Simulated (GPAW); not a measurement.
Computed results, one entry a study.

### Optical response of BP

The structure is cubic, space group F-43m (No. 216). Conventional cell: a = 4.538 Å, b = 4.538 Å, c = 4.538 Å, α = 90.00°, β = 90.00°, γ = 90.00°. P has 4 B at 1.97 Å nearest. B has 4 P at 1.97 Å nearest. Farther neighbours are not listed.

```xyz
2
Lattice="0.0000 2.2690 2.2690 2.2690 0.0000 2.2690 2.2690 2.2690 0.0000" Properties=species:S:1:pos:R:3 pbc="T T T"
P     3.4035    3.4035    3.4035
B     0.0000    0.0000    0.0000
```

* method: DFT, PBE, plane-wave PAW (GPAW data sets), scalar-relativistic, RPA, optical limit
* program: GPAW 26.7.0
* settings: response mesh 14×14×14, line width 0.12 eV, local field cutoff 50 eV, cutoff 550 eV, RPA kernel
* cost: 1 run, 3.9 s in all on 1 thread of Arm Neoverse V2, shared host (the runs of this entry)
* notes: Excitons and phonon-assisted transitions are missing; PBE gaps are as a rule too small, which pulls the onset down and ε∞ up. Distinct maxima of Im ε, read by a parabola through the highest points, lie at 5.78 eV (31), 6.52 eV (28) and 8.62 eV (7.3).
* electronic dielectric constant ε∞, mean over x, y and z (by symmetry where fewer were run) (RPA): 8.94
* main peak of Im epsilon, first axis: 5.78 eV

At this level (PBE, RPA) BP has ε∞ = 8.94 and n = 3.01 at 1550 nm, and Im ε peaks at 5.8 eV. Local fields change the static value along x from 9.42 to 8.94 (-5 %).

[Machine, clock and banner lines and Python warnings are left out of the logs.]

[Logs are printed without paths, hosts, clocks, repeated set-up lines and the standing remarks that a program may print on its own settings, such as how far it seeks lower states.]

[Hosts, paths, dates, database ids (printed as entryN), source tags and the programs' standing remarks are cut or masked in the printed files.]
